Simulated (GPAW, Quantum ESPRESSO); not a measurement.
# Ti L₃-edge XANES of TiS2 (P-3m1), part 4 of 4

Aim: the Ti L₃ edge of TiS2 (P-3m1) by two routes, a Lanczos recursion (XSpectra) and a sum over empty bands (GPAW), to see which features are robust.

Quantum ESPRESSO 7.5 and GPAW 26.7.0; core-hole supercells, plane-wave PAW PBE.

So far. Step 10 (The field without a hole (GPAW)): The mesh shows no gap, so the system is treated as a metal and the core electron is put at the Fermi level (neutral cell). Step 11 (Spectrum without a core hole, Ti atom 1 (GPAW)): Main maxima below 30 eV (height): 1.6 eV (5.98), 3.4 eV (4.23) and 9.6 eV (0.69). 

The database entry behind the starting cell is an old determination (1949), so it need not match the best structure at ambient conditions.

### Step 13. Spectrum with XCH, Ti atom 1 (GPAW)

Level of this step: X-ray absorption from dipole matrix elements to empty bands, plane-wave PAW PBE (GPAW).

The holes are 5.9 Å apart. The excited electron is kept in the cell, where it fills the lowest empty states and screens the hole. After the field has converged, empty bands are computed with the density fixed and the dipole matrix elements are summed.

Input file xas.py:

```python
import numpy as np
from ase import Atoms
from ase.parallel import parprint, paropen
from gpaw import GPAW, PW, FermiDirac, Mixer, MixerDif, setup_paths
from gpaw.test import gen
setup_paths.insert(0, '.')
gen('Ti', name='fch2p', xcname='PBE', corehole=(2, 1, 1), write_xml=True)
from gpaw.mpi import world
world.barrier()

atoms = Atoms('Ti3S6',
    cell=[[0, -5.90975736, 0],
     [5.118, -2.95487868, 0],
     [-1.706, 2.95487868, 5.695]],
    scaled_positions=[[0, 0, 0],
     [0.33333333, 0.33333333, 0],
     [0.66666667, 0.66666667, 0],
     [0.91666667, 0.58333333, 0.75],
     [0.25, 0.91666667, 0.75],
     [0.58333333, 0.25, 0.75],
     [0.75, 0.08333333, 0.25],
     [0.08333333, 0.41666667, 0.25],
     [0.41666667, 0.75, 0.25]],
    pbc=True)
atoms.calc = calc = GPAW(legacy_gpaw=True, mode=PW(500, force_complex_dtype=True), xc='PBE', setups={0: 'fch2p'},
    kpts={'size': (4, 4, 4), 'gamma': True}, occupations=FermiDirac(0.1),
    charge=-1, mixer=Mixer(0.1, 5, 50), maxiter=150,
    convergence={'density': 0.0001, 'eigenstates': 1e-6}, txt='scf.txt')
energy = atoms.get_potential_energy() + calc.get_reference_energy()
ef = calc.get_fermi_level()
out = dict(energy=energy, fermi=ef, forces=atoms.get_forces().tolist())
parprint(f'all-electron energy {energy:.4f} eV, Fermi level {ef:.4f} eV')
ev = np.array([[calc.get_eigenvalues(k, s) for k in range(len(calc.get_ibz_k_points()))] for s in range(calc.get_number_of_spins())])
out['homo'], out['lumo'], out['counts'] = ev[ev < ef].max(), ev[ev > ef].min(), sorted(set((ev < ef).sum((0, 2)).tolist()))
out['filled'] = (ev[:, 0] < ef).sum(1).tolist()

from ase.units import Ha
from gpaw.xas import dipole_matrix_elements
nb = int(calc.get_number_of_electrons() / 2) + 120
top, nb = nb, nb + 8 + nb // 12
nscf = calc.fixed_density(kpts={'size': (5, 5, 5), 'gamma': True}, nbands=nb,
    convergence={'bands': top, 'eigenstates': 5e-3}, maxiter=60, txt='nscf.txt')
cell = atoms.cell.array
ops = [cell.T @ U.T @ np.linalg.inv(cell.T) for U in nscf.wfs.kd.symmetry.op_scc]
E = np.arange(-6, 34, 0.1)
fwhm = np.interp(E, [4, 25], [0.9, 3.5])
Y, X, zero, highest = 0, 0, 1e9, 1e9
for spin in range(nscf.get_number_of_spins()):
    wfs = nscf.wfs
    mine = wfs.bd.get_slice()  # this rank's bands
    A = dipole_matrix_elements(wfs.setups[0])
    eps = np.zeros((wfs.kd.nibzkpts, nb))
    d = np.zeros((3, A.shape[1], wfs.kd.nibzkpts, nb), complex)
    for kpt in wfs.kpt_u:
        if kpt.s == spin and 0 in kpt.P_ani:
            eps[kpt.k, mine] = kpt.eps_n * Ha
            d[:, :, kpt.k, mine] = (kpt.weight * wfs.nspins / 2) ** 0.5 * np.inner(A, kpt.P_ani[0])
    world.sum(eps)
    world.sum(d)
    T = np.einsum('amkn,bmkn->abkn', d, d.conj()).real
    T = sum(np.einsum('ai,ijkn,bj->abkn', R, T, R) for R in ops) / len(ops)
    empty = eps > ef
    zero, highest = min(zero, eps[empty].min()), min(highest, eps[:, top - 1].min())
    lines = [(eps, T, empty)] if spin == 0 else lines + [(eps, T, empty)]
for eps, T, empty in lines:
    f = np.einsum('aakn->akn', T).reshape(3, -1)
    x = eps.ravel() - zero
    w = np.interp(x, E, fwhm) / 2.35482
    g = np.exp(-0.5 * ((E[:, None] - x) / w) ** 2) / (w * (2 * np.pi) ** 0.5)
    Y = Y + (f * empty.ravel()) @ g.T
    X = X + (f * ~empty.ravel()) @ g.T
out.update(E=E.round(2).tolist(), xas=Y.tolist(), xes=X.tolist(), zero=zero, valid=highest - zero, nk=len(eps), nb=nb)
for i in range(0, len(E), 10):
    parprint(f'{E[i]:7.2f}', *(f'{v:10.3e}' for v in Y[:, i]))
import json
with paropen('out.json', 'w') as f:
    json.dump(out, f)
```

Run with:

```console
> OMP_NUM_THREADS=1 mpirun -n 4 gpaw python xas.py
```

Numbers of over 12 decimals in the logs are rounded to 6 here.

What it wrote:

```text
Input parameters:
  charge: -1
  convergence: {density: 0.0001,
                eigenstates: 1e-06}
  kpts: {gamma: True,
         size: (4, 4, 4)}
  maxiter: 150
  mixer: {backend: pulay,
          beta: 0.1,
          method: separate,
          nmaxold: 5,
          weight: 50}
  mode: {ecut: 500.0,
         force_complex_dtype: True,
         name: pw}
  occupations: {fixmagmom: False,
                name: fermi-dirac,
                width: 0.1}
  setups: {0: fch2p}
  xc: PBE

Initialize ...

[... PAW data sets ...]

Reference energy: -134349.089377  # eV

Spin-paired calculation

[... convergence settings ...]
Symmetries present (total): 2
  [... symmetry matrices ...]

64 k-points: 4 x 4 x 4 Monkhorst-Pack grid + [1/8,1/8,1/8]
36 k-points in the irreducible part of the Brillouin zone
       k-points in crystal coordinates                weights
   0:     0.00000000    0.00000000    0.00000000          1/64
   1:     0.00000000    0.00000000    0.25000000          2/64
   2:     0.00000000    0.00000000    0.50000000          1/64
   3:     0.00000000    0.25000000   -0.25000000          2/64
   4:     0.00000000    0.25000000    0.00000000          2/64
   5:     0.00000000    0.25000000    0.25000000          2/64
   6:     0.00000000    0.25000000    0.50000000          2/64
   7:     0.00000000    0.50000000    0.00000000          1/64
   8:     0.00000000    0.50000000    0.25000000          2/64
   9:     0.00000000    0.50000000    0.50000000          1/64
          ...
  35:     0.50000000    0.50000000    0.50000000          1/64

Wave functions: Plane wave expansion
  Cutoff energy: 500.000 eV
  Number of coefficients (min, max): 4362, 4400
  Pulay-stress correction: 0.000000 eV/Ang^3 (de/decut=0.000000)
  Using FFTW library
  Wavefunction extrapolation:
    Improved wavefunction reuse through dual PAW basis

Occupation numbers: Fermi-Dirac:
  width: 0.1000  # eV

Eigensolver
   Davidson(niter=2)

Densities:
  Coarse grid: 32*32*35 grid
  Fine grid: 64*64*70 grid
  Total Charge: 0.000000

Density mixing:
  Method: separate
  Backend: pulay
  Linear mixing parameter: 0.1
  old densities: 5
  Width of damping distribution: 1.1
  Damping of long wavelength oscillations: 50

[... Hamiltonian set-up ...]
Number of atoms: 9
Number of atomic orbitals: 63
Number of bands in calculation: 48
Number of valence electrons: 73
Bands to converge: occupied

... initialized

Initializing position-dependent things.

Density initialized from atomic densities
Creating initial wave functions:
  48 bands from LCAO basis set

         S        S

            S
              S
        S  Ti    S

             Ti
               Ti

Atomic positions and initial magnetic moments

Positions:
   0 Ti     0.000000    0.000000    0.000000    ( 0.0000,  0.0000,  0.0000)
   1 Ti     1.706000   -2.954879    0.000000    ( 0.0000,  0.0000,  0.0000)
   2 Ti     3.412000   -5.909757    0.000000    ( 0.0000,  0.0000,  0.0000)
   3 S      1.706000   -4.924798    4.271250    ( 0.0000,  0.0000,  0.0000)
   4 S      3.412000   -1.969919    4.271250    ( 0.0000,  0.0000,  0.0000)
   5 S      0.000000   -1.969919    4.271250    ( 0.0000,  0.0000,  0.0000)
   6 S     -0.000000   -3.939838    1.423750    ( 0.0000,  0.0000,  0.0000)
   7 S      1.706000   -0.984960    1.423750    ( 0.0000,  0.0000,  0.0000)
   8 S      3.412000   -3.939838    1.423750    ( 0.0000,  0.0000,  0.0000)

Unit cell:
           periodic     x           y           z      points  spacing
  1. axis:    yes    0.000000   -5.909757    0.000000    32     0.1532
  2. axis:    yes    5.118000   -2.954879    0.000000    32     0.1532
  3. axis:    yes   -1.706000    2.954879    5.695000    35     0.1627

  Lengths:   5.909757   5.909757   6.638883
  Angles:  116.428887 116.428887  60.000000

Effective grid spacing dv^(1/3) = 0.1688

iter:   1   -93.528894
iter:   2   -73.868435   -0.45  -0.93
iter:   3   -69.554476   -1.33  -1.15
iter:   4   -68.343736   -1.37  -1.27
iter:   5   -72.660731   -0.64  -1.37
iter:   6   -70.183671   -1.47  -1.34
iter:   7   -68.097866   -1.44  -1.43
iter:   8   -68.682613   -2.05  -1.57
iter:   9   -72.314678   -0.46  -1.59
iter:  10   -68.047939   -1.56  -1.17
iter:  11   -67.972917   -2.45  -1.86
iter:  12   -67.933945   -3.46  -2.24
iter:  13   -67.932735   -3.85  -2.68
iter:  14   -67.932020c  -4.05  -2.80
iter:  15   -67.932003c  -4.81  -3.02
iter:  16   -67.932351c  -5.37  -3.07
iter:  17   -67.932137c  -5.07  -3.11
iter:  18   -67.932527c  -4.86  -3.23
iter:  19   -67.932378c  -5.87  -3.37
iter:  20   -67.932251c  -5.72  -3.46
iter:  21   -67.932331c  -6.38c -3.66
iter:  22   -67.932359c  -7.13c -4.04c

Converged after 22 iterations.

Dipole moment: (-0.000000, -0.000000, -0.000000) |e|*Ang

Energy contributions relative to reference atoms: (reference = -134349.089377)

Kinetic:        +70.323163
Potential:      -77.474606
External:        +0.000000
XC:             -60.671627
Entropy (-ST):   -0.227069
Local:           +0.004245
SIC:             +0.000000
--------------------------
Free energy:    -68.045893
Extrapolated:   -67.932359

Showing only first 2 kpts
 Kpt  Band  Eigenvalues  Occupancy
  0    34      5.78839    0.68917
  0    35      5.78841    0.68908
  0    36      5.79960    0.63946
  0    37      5.79961    0.63940

  1    34      5.70710    1.08481
  1    35      5.70711    1.08474
  1    36      5.79657    0.65270
[...]
Fermi level: 5.72410

No gap
No difference between direct/indirect transitions

Forces in eV/Ang:
  0 Ti    0.00000    0.00000    0.00000
  1 Ti   -0.00001    0.00001   -0.00353
  2 Ti    0.00001   -0.00001    0.00353
  3 S     0.20593   -0.11993    0.10927
  4 S     0.00116    0.23862    0.10923
  5 S    -0.20696   -0.11803    0.10917
  6 S    -0.00116   -0.23862   -0.10923
  7 S    -0.20593    0.11993   -0.10927
  8 S     0.20696    0.11803   -0.10917
Scalar-relativistic atomic PBE calculation for Ti (Titanium, Z=22)
Core hole in 2p state (2p occupation: 5.0)
600 radial gridpoints.
|------------------------------------------------|
|------------------------------------------------|
[... the atom generator's iteration count ...]

Energy contributions:
-------------------------
Kinetic:     +843.273121
XC:           -40.033654
Potential:  -1639.482848
-------------------------
Total:       -836.243380

state      eigenvalue         ekin         rmax
-----------------------------------------------
1s^2.0 :  -181.542505   236.300793        0.046
2s^2.0 :   -21.414146    42.339135        0.266
2p^5.0 :   -18.166125    41.094350        0.216
3s^2.0 :    -2.950614     9.255222        0.840
3p^6.0 :    -2.058094     8.090371        0.858
3d^2.0 :    -0.688811     5.427617        0.849
4s^2.0 :    -0.449382     1.306808        2.555
4p^0.0 :    -0.291443     0.926697        3.011
-----------------------------------------------
(units: Bohr and Hartree)

Generating PAW setup
Kinetic energy of the core from tauc = 767.047105
Cutoffs:
rc(s)=2.400
rc(p)=2.000
rc(d)=2.000
rc(vbar)=1.800
rc(comp)=2.300
rc(nct)=2.400

Kinetic energy of the core states: 762.751604
Charge: 1.0
Core electrons: 9.0
Valence electrons: 12.0
Pseudo-core charge: 0.000000
Shape function alpha=1.890
Pseudo-electron charge 5.434361
state    eigenvalue         norm
--------------------------------
3s(2) :    -2.950614     0.231364
4s(2) :    -0.449382     1.015034
3p(6) :    -2.058094     0.355003
4p(0) :    -0.291443     0.967752
3d(2) :    -0.688811     0.405772
*d    :     0.311189
--------------------------------

Diagonalizing with gridspacing h=0.050

state   all-electron     PAW
-------------------------------
3s:      -2.950614    -2.950904
3p:      -2.058094    -2.058758
3d:      -0.688811    -0.689409
*f:                   -0.028747
-------------------------------
all-electron energy -134417.0217 eV, Fermi level 5.7241 eV
[...]
31.00  2.047e-04  2.047e-04  2.246e-04
  32.00  2.159e-04  2.159e-04  2.330e-04
  33.00  2.415e-04  2.415e-04  2.458e-04
```

The Ti L₃ spectrum, Ti atom 1, excited-electron core hole (neutral cell) (energy from the lowest empty level; intensity scaled to a mean of 1 over the first 20 eV; polarised curves are means over the symmetry-equivalent atoms):

```
E (eV)  isotropic  ε ⊥ c  ε ∥ c
  -2.0       0.00   0.00   0.00
  -1.5       0.00   0.00   0.00
  -1.0       0.06   0.05   0.07
  -0.5       1.24   1.15   1.43
   0.0       5.73   5.44   6.30
   0.5       6.86   7.06   6.47
   1.0       4.53   5.22   3.16
   1.5       3.38   3.58   2.98
   2.0       3.75   3.49   4.27
   2.5       5.26   4.79   6.19
   3.0       2.31   2.15   2.63
   3.5       0.75   0.76   0.73
   4.0       0.39   0.39   0.38
   4.5       0.08   0.08   0.08
   5.0       0.01   0.01   0.00
   5.5       0.01   0.01   0.01
   6.0       0.04   0.04   0.03
   6.5       0.11   0.12   0.08
   7.0       0.21   0.24   0.16
   7.5       0.33   0.36   0.27
   8.0       0.45   0.49   0.38
   8.5       0.57   0.61   0.49
   9.0       0.64   0.67   0.58
   9.5       0.65   0.67   0.62
  10.0       0.60   0.58   0.62
  10.5       0.53   0.51   0.59
  11.0       0.50   0.48   0.56
  11.5       0.49   0.47   0.52
  12.0       0.45   0.45   0.46
  12.5       0.40   0.41   0.39
  13.0       0.35   0.36   0.33
  13.5       0.30   0.31   0.28
  14.0       0.27   0.28   0.26
  14.5       0.26   0.26   0.25
  15.0       0.25   0.25   0.25
  15.5       0.25   0.25   0.25
  16.0       0.25   0.24   0.25
  16.5       0.24   0.24   0.25
  17.0       0.24   0.24   0.25
  17.5       0.24   0.24   0.24
  18.0       0.25   0.25   0.24
  18.5       0.25   0.26   0.25
  19.0       0.27   0.27   0.26
  19.5       0.28   0.28   0.28
  20.0       0.30   0.29   0.31
  20.5       0.32   0.31   0.33
  21.0       0.33   0.32   0.35
  21.5       0.34   0.34   0.36
  22.0       0.35   0.34   0.36
  22.5       0.35   0.35   0.35
  23.0       0.34   0.35   0.34
  23.5       0.34   0.34   0.33
  24.0       0.33   0.33   0.31
  24.5       0.32   0.33   0.31
  25.0       0.32   0.32   0.30
  25.5       0.32   0.33   0.31
  26.0       0.33   0.33   0.32
  26.5       0.34   0.34   0.33
  27.0       0.35   0.35   0.34
  27.5       0.35   0.36   0.34
  28.0       0.35   0.36   0.35
  28.5       0.35   0.35   0.34
  29.0       0.34   0.34   0.34
  29.5       0.33   0.33   0.34
  30.0       0.32   0.31   0.33
  30.5       0.31   0.30   0.33
  31.0       0.31   0.30   0.33
  31.5       0.31   0.30   0.33
  32.0       0.32   0.32   0.34
```

Main maxima below 30 eV (height): 0.3 eV (7.31), 2.4 eV (5.32) and 9.3 eV (0.66). 

The total-energy difference is 456.81 eV. With the free-atom terms of -3.63 eV for this edge, the photon energy is 453.18 eV.

### Step 14. The two programs side by side

The line shapes differ (Lorentzian half width 0.4 eV up to 4 eV, rising linearly to 1.75 eV at 25 eV (not a setting of the program: the run's 0.4 eV curve was folded afterwards with a further Lorentzian above 4 eV), against Gaussian full width 0.9 eV up to 4 eV, rising linearly to 3.5 eV at 25 eV), so both get a further Gaussian of 1.5 eV full width before they are compared; the Lorentzian tails remain.

```
E (eV)  XSpectra  GPAW
 -2.00      0.38  0.04
 -1.25      0.93  0.53
 -0.50      2.40  2.44
  0.25      4.03  4.73
  1.00      4.21  4.77
  1.75      3.76  4.07
  2.50      3.19  3.53
  3.25      1.95  1.97
  4.00      0.91  0.63
  4.75      0.43  0.14
  5.50      0.28  0.04
  6.25      0.28  0.10
  7.00      0.35  0.23
  7.75      0.45  0.39
  8.50      0.54  0.54
  9.25      0.58  0.61
 10.00      0.56  0.59
 10.75      0.52  0.53
 11.50      0.48  0.48
 12.25      0.44  0.42
 13.00      0.39  0.36
 13.75      0.35  0.30
 14.50      0.32  0.27
 15.25      0.31  0.25
 16.00      0.31  0.25
 16.75      0.30  0.24
 17.50      0.31  0.24
 18.25      0.31  0.25
 19.00      0.33  0.27
 19.75      0.34  0.29
 20.50      0.36  0.32
 21.25      0.38  0.34
 22.00      0.39  0.35
 22.75      0.39  0.34
 23.50      0.39  0.34
 24.25      0.39  0.33
 25.00      0.39  0.32
 25.75      0.40  0.33
 26.50      0.41  0.34
 27.25      0.42  0.35
 28.00      0.43  0.35
 28.75      0.43  0.34
 29.50      0.42  0.33
 30.25      0.42  0.32
 31.00      0.42  0.31
 31.75      0.43  0.32
```

```
                                                                          XSpectra        GPAW
                                                k mesh of the spectrum       6×6×6       5×5×5
                                                           cutoff (eV)         544         500
highest intensity below 24 eV after the common broadening, eV (height)  0.7 (4.32)  0.6 (5.04)
                                    zero, corrected photon energy (eV)       453.1       453.2
                                    core time, hole field and spectrum      52 min           -
```

### Step 15. With and without the hole

XSpectra's curves. Both curves are counted from their own zero, so only the shift of weight within the empty states shows.

```
E (eV)  no hole   XCH
  -2.0     0.15  0.29
  -1.0     0.32  0.78
   0.0     1.39  4.42
   1.0     3.52  4.22
   2.0     3.71  3.47
   3.0     3.47  2.04
   4.0     2.14  0.70
   5.0     0.46  0.26
   6.0     0.26  0.20
   7.0     0.34  0.31
   8.0     0.51  0.49
   9.0     0.65  0.64
  10.0     0.64  0.57
  11.0     0.54  0.51
  12.0     0.58  0.53
  13.0     0.39  0.38
  14.0     0.30  0.32
  15.0     0.27  0.29
  16.0     0.27  0.30
  17.0     0.24  0.29
  18.0     0.24  0.30
  19.0     0.23  0.32
  20.0     0.24  0.34
  21.0     0.29  0.43
  22.0     0.28  0.41
  23.0     0.31  0.48
  24.0     0.24  0.40
  25.0     0.23  0.38
  26.0     0.23  0.42
  27.0     0.24  0.47
  28.0     0.25  0.49
  29.0     0.24  0.45
  30.0     0.20  0.44
  31.0     0.17  0.40
  32.0     0.15  0.38
```

With each curve scaled to its own mean, the area from −2 to 6 eV with the hole is 16.8 against 15.4, and the centre of weight from −1 to 20 eV moves by -0.6 eV (first and strongest maxima below 20 eV: 1.6 eV (5.24), 3.2 eV (3.74) and 9.5 eV (0.77) without the hole, 0.3 eV (6.03), 2.4 eV (4.73) and 9.4 eV (0.74) with it); the shape changes all the same, by 61 % r.m.s.

### Step 16. Summary of results

* absorber and edge: Ti L₃, atom 1 of the ground-state input (counted from 1)
* surroundings: 6 S at 2.43 Å (octahedral, site symmetry -3m)
* highest intensity below 24 eV (XSpectra, narrow line): 0.3 eV above the zero, height 6.03
* photon energy of the zero, with the added terms: 453.1 eV (raw 456.7 eV; uncertain by a few eV)

In words: The two programs agree on the overall shape: 15 % r.m.s. remains over the first 14 eV after a relative shift of 0.0 eV, and their photon-energy zeros differ by 0.1 eV. What differs may come from the PAW partial waves, meshes, cutoffs and line shapes. In XSpectra the Ti L₃ edge of atom 1, with 6 S at 2.43 Å (octahedral, site symmetry -3m), has its highest intensity of the first 24 eV at 0.3 eV above the zero, near 453 eV in photon energy (uncertain by a few eV), 6.0 times the mean level of the first 20 eV (Lorentzian half width 0.4 eV). In XSpectra: With each curve scaled to its own mean, the area from −2 to 6 eV with the hole is 16.8 against 15.4, and the centre of weight from −1 to 20 eV moves by -0.6 eV (first and strongest maxima below 20 eV: 1.6 eV (5.24), 3.2 eV (3.74) and 9.5 eV (0.77) without the hole, 0.3 eV (6.03), 2.4 eV (4.73) and 9.4 eV (0.74) with it); the shape changes all the same, by 61 % r.m.s. In GPAW: With each curve scaled to its own mean, the area from −2 to 6 eV with the hole is 17.2 against 15.0, and the centre of weight from −1 to 20 eV moves by -1.0 eV; the shape changes all the same, by 83 % r.m.s. In XSpectra, at the Ti L₃ edge of atom 1 polarisation matters most near 0.9 eV, where the curves differ by 1.4 on this scale. 3 further runs of this session are left out of this account as redundant. One-electron theory leaves out the 2p–3d multiplets that shape measured L edges of 3d elements, and the L₂ edge isn't added. The unit cell's mesh shows no gap over 0.35 eV. That is right for a metallic compound; for a small-gap or correlated insulator it would be the fault of the functional or of the assumed magnetic order, and the hole would be screened too well. The holes are only 5.9 Å apart, so the shape is probably not converged with cell size; no larger cell was run here. The structure is a published determination, not relaxed.

[Banner, clock and machine lines of the logs are left out without a mark of their own.]

[Logs are printed without paths, hosts, clocks, repeated set-up lines and the standing remarks that a program may print on its own settings, such as how far it seeks lower states.]

[Hosts, paths, dates, database ids (printed as entryN), source tags and the programs' standing remarks are cut or masked in the printed files.]

[Lists of maxima count a maximum above −3 eV only where it reaches 4 % of the highest in the window and stands out from its surroundings by 2 % of it (1.5 % where it reaches 55 %); shoulders and weaker maxima are passed over, and of the rest the first, up to two pre-edge ones and the few strongest are named.]
